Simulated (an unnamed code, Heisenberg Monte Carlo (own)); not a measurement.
**MnS: checking a spin model with pencil and paper**

Given the computed couplings of MnS, work out by hand what they imply, and check the program's own numbers.

Calculated with the unnamed code; PBEsol with U = 4 eV on Mn d; plane-wave spin-polarised DFT, collinear, default PAW files, exchange couplings from one run's states.

Experimental background.

“Single-Crystal and Powder Neutron Diffraction Study of FeXMn1-XS Solid Solutions” (2011, arxiv:1108.4537) reports for MnS, rock salt, by neutron diffraction (x = 0): ordering temperature (Neel temperature) 150 K.

The database entry behind the starting cell differs from later determinations by our own check (an axis about 0.2 % short against later determinations), so it need not match the best structure at ambient conditions.

In doubt: couplings from runs with rigid moments are approximate, which bears on exchange couplings and what follows from them.

## (1) The starting structure

The structure is cubic, space group Fm-3m (No. 225). Conventional cell: a = 5.209 Å, b = 5.209 Å, c = 5.209 Å, α = 90.00°, β = 90.00°, γ = 90.00°. Mn has 6 S at 2.60 Å nearest. Nearest to S lie 6 Mn at 2.60 Å. Farther neighbours and most contacts between anions are not listed.

## (2) The couplings

Contents of input.yaml:

```yaml
crystal:
  lattice:
    - [0.0, 2.6045, 2.6045]
    - [2.6045, 0.0, 2.6045]
    - [5.209, 5.209, 0.0]
  atoms:
    - { symbol: Mn, position: [0.0, 0.0, 0.0], spin: 4.4 }
    - { symbol: Mn, position: [0.0, 0.0, 0.5], spin: -4.4 }
    - { symbol: S, position: [0.5, 0.5, 0.25] }
    - { symbol: S, position: [0.5, 0.5, 0.75] }
magnetization:
  spin_polarized: true
kpoints:
  mp_grid: { grid: [10, 10, 5] }
  band_path:
    path:
      - [0.0, 0.0, 0.0]
      - [0.0, 0.0, -0.5]
      - [0.3125, 0.625, 0.125]
      - [0.3125, 0.6875, 0.5]
      - [0.5, 0.5, 0.5]
      - [0.0, 0.0, 0.0]
      - [0.34375, 0.6875, 0.6875]
    npoints: 11
hamiltonian:
  xc: pbesol
  hubbard:
    sites: [{ species: Mn, l: d, u_eff: 4.0, starting_ns: occupation_matrices }]
    projectors: ortho-atomic
scf:
  occupations: { method: fermi_dirac, width: 0.1 }
  lower_state_search: "off"
output:
  write_bands: true
  eigenstates:
    nscf_kmesh: { grid: [10, 10, 5] }
    top_band: c31
    exchange_couplings: { magnetic: [{ species: Mn }] }
checkpoint:
  read: ground.run
```

Run with:

```sh
dft run input.yaml --threads 4 --pin off --max-ram 8192MiB --backend cpu --events-out ev --progress --plain --runs-dir out
```

Numbers of over 12 decimals in the logs are rounded to 6 here.

The program printed:

```text
[...]
k-point 1 ↑: bands = [... 17 lower, 8.1697, 8.1697, 9.0940, 9.0940, 12.5498, 12.6420, 12.6420, 13.0289, ... 6 higher]
  k-point 2 ↑: bands = [... 17 lower, 7.9083, 7.9083, 9.4150, 9.4150, 12.3739, 12.5614, 12.5614, 13.2168, ... 6 higher]
  k-point 57 ↓: bands = [... 17 lower, 6.0995, 6.6722, 7.5216, 8.5663, 12.1772, 12.9922, 13.0949, 13.1169, ... 6 higher]
Occupation matrices written to <dir>
[key lines of the parts left out:]
SCF converged after 11 iterations
Magnetization: 0.0000 μB (21.0000 up, 21.0000 down)
Free energy (F): -9507.339851 eV
Fermi energy:    10.527530 eV
```

Elapsed: 3.6 min, on 4 threads of Arm Neoverse V1, shared host; peak memory 1.3 GiB; 14 min of CPU time.

This run about the antiferromagnetic state, at constrained moments, gave the couplings below. The convention is E = −Σ J_ij e_i·e_j over ordered pairs of unit vectors, so every pair counts twice and J > 0 favours parallel moments. The Mn atoms that carry the moments see the same couplings, so one of them stands for all; s is +1 for neighbours whose moment is parallel in this state and −1 for opposed ones.

```csv
distance (Å),neighbours z,s,J (meV)
3.68,6,+1,-0.667
3.68,6,-1,-0.625
5.21,6,-1,-2.2
6.38,6,+1,-0.0979
6.38,6,+1,-0.0909
6.38,12,-1,-0.116
7.37,6,+1,-0.226
7.37,6,+1,-0.24
8.24,12,+1,-0.0944
8.24,12,-1,-0.0963
9.02,8,-1,-0.0229
```

Shells beyond 9.02 Å are left out: from this cut on the running sum stays, over the next shells, within 2.5 % of the sum out to 11.1 Å, so closeness to the program's value is partly built in; the exercise shows the formula.

## (3) Mean-field temperature

In mean field each spin sees h = 2 J₀ m along its own direction, with J₀ = Σ z s J (the 2 comes from counting each pair twice). For classical unit spins m = coth x − 1/x with x = h/k_BT, which is x/3 for small x, so order sets in at k_BT = 2 J₀/3.

| distance (Å) | z × s × J | term (meV) | running J₀ (meV) | 2 J₀/3k_B (K) |
| --- | --- | --- | --- | --- |
| 3.68 | 6 × (+1) × (-0.667) | -4.00 | -4.00 | -31.0 |
| 3.68 | 6 × (-1) × (-0.625) | 3.75 | -0.252 | -1.95 |
| 5.21 | 6 × (-1) × (-2.2) | 13.2 | 12.9 | 100 |
| 6.38 | 6 × (+1) × (-0.0979) | -0.587 | 12.4 | 95.6 |
| 6.38 | 6 × (+1) × (-0.0909) | -0.545 | 11.8 | 91.4 |
| 6.38 | 12 × (-1) × (-0.116) | 1.39 | 13.2 | 102 |
| 7.37 | 6 × (+1) × (-0.226) | -1.36 | 11.9 | 91.7 |
| 7.37 | 6 × (+1) × (-0.24) | -1.44 | 10.4 | 80.5 |
| 8.24 | 12 × (+1) × (-0.0944) | -1.13 | 9.28 | 71.8 |
| 8.24 | 12 × (-1) × (-0.0963) | 1.16 | 10.4 | 80.7 |
| 9.02 | 8 × (-1) × (-0.0229) | 0.183 | 10.6 | 82.1 |

With k_B = 0.08617 meV/K: T = 2 × 10.62 / (3 × 0.08617) = 82.1 K. The program, summing all shells, gives 83.9 K.

## (4) Energies of other orders

The energy of a collinear order is −Σ z s J a spin, with the signs s of that order. Summed by program over every pair out to 11.1 Å, against the free energies of self-consistent runs at a smearing of 0.1 eV (meV a magnetic atom, above «antiferro q=(0,0,1/2) +−»; q in fractions of the reciprocal vectors of the smallest cell):

| typed order | from the couplings | self-consistent | largest moment (μB) |
| --- | --- | --- | --- |
| antiferro q=(0,1/2,1/2) +− | 22.6 | 36.3 | 4.47 |
| ferro + | 39.5 | 53.7 | 4.49 |

## (5) Results

| Quantity | Value |
| --- | --- |
| J₀ from the table | 10.6 meV |
| mean-field temperature by hand | 82.1 K |
| mean-field temperature of the program | 83.9 K |

What this shows: The table gives J₀ = 10.6 meV and a mean-field temperature of 82.1 K, 2.1 % from the program's value. Summed by distance, the neighbours at 5.21 Å support the order most, with 13.2 meV. The negative terms, 6 of 11, work against the order and lower J₀ by 9.06 meV together. The couplings miss the energies of the other orders by up to 38 %; leaving out the last 1 Å of pairs moves the sums by up to 0.270 meV. Fluctuations lower the estimate: 51.2 K by Monte Carlo (own code), smoothed heat-capacity peak, against 83.9 K in mean field. Possible causes of the miss against experiment: the U used is a customary value (see the range over U); classical spins order lower than quantum ones.

To bear in mind: The temperatures are classical; the common factor (S+1)/S = 1.4 would raise each of them, so which level comes nearest to experiment can rest on a cancellation. On simple test lattices, Monte Carlo cells of this size put the heat-capacity peak about 5 % under the transition. Couplings at another state differ pair by pair by 26 % of their summed size (both at rigid moments); this tests the other formula, not the couplings tabled. In sibling runs with other settings (the kind of rotation, the Hubbard U, the functional and Hund's J; 2 of 7 at rigid moments) the mean-field temperature, where this order stays the lowest by its couplings, runs from 28.7 to 267 K; it is not, or not firmly, in 2 (LDA with U = 4 eV on Mn d and U = 4.7 eV, J = 0.7 eV on Mn d). This exercise is set only for crystals whose listed pairs give the program's mean-field value within 4 %, so that agreement is no test of the method. Temperatures are for classical spins of fixed length. The cell is a database entry; whether it is the phase that this substance takes at low temperature was not checked, so the results belong to this structure alone. The program's own search for lower states was off in the run that this rests on.

Comparison with the measured values:

| quantity | measured | mean field, by hand | Monte Carlo (own code), smoothed heat-capacity peak |
| --- | --- | --- | --- |
| ordering temperature (K) | 150 | 82 (-45.2 %) | 51 (-65.8 %) |

Measured values from arxiv:1108.4537 (2011).

**Verdict.** For the ordering temperature, of the levels listed nearest comes mean field, by hand (-45.2 %) and farthest Monte Carlo (own code), smoothed heat-capacity peak (-65.8 %). No cell relaxation is part of this session.

[Logs and program files are shortened in this print: banners, set-up blocks, solver, clock and traceback lines can be left out without a mark of their own.]

[Logs are printed without paths, hosts, clocks, repeated set-up lines and the standing remarks that a program may print on its own settings, such as how far it seeks lower states.]

[Hosts, paths, dates, database ids (printed as entryN), source tags and the programs' standing remarks are cut or masked in the printed files.]

[Where a cell is said to come from a database of computed structures, the database is the Materials Project.]
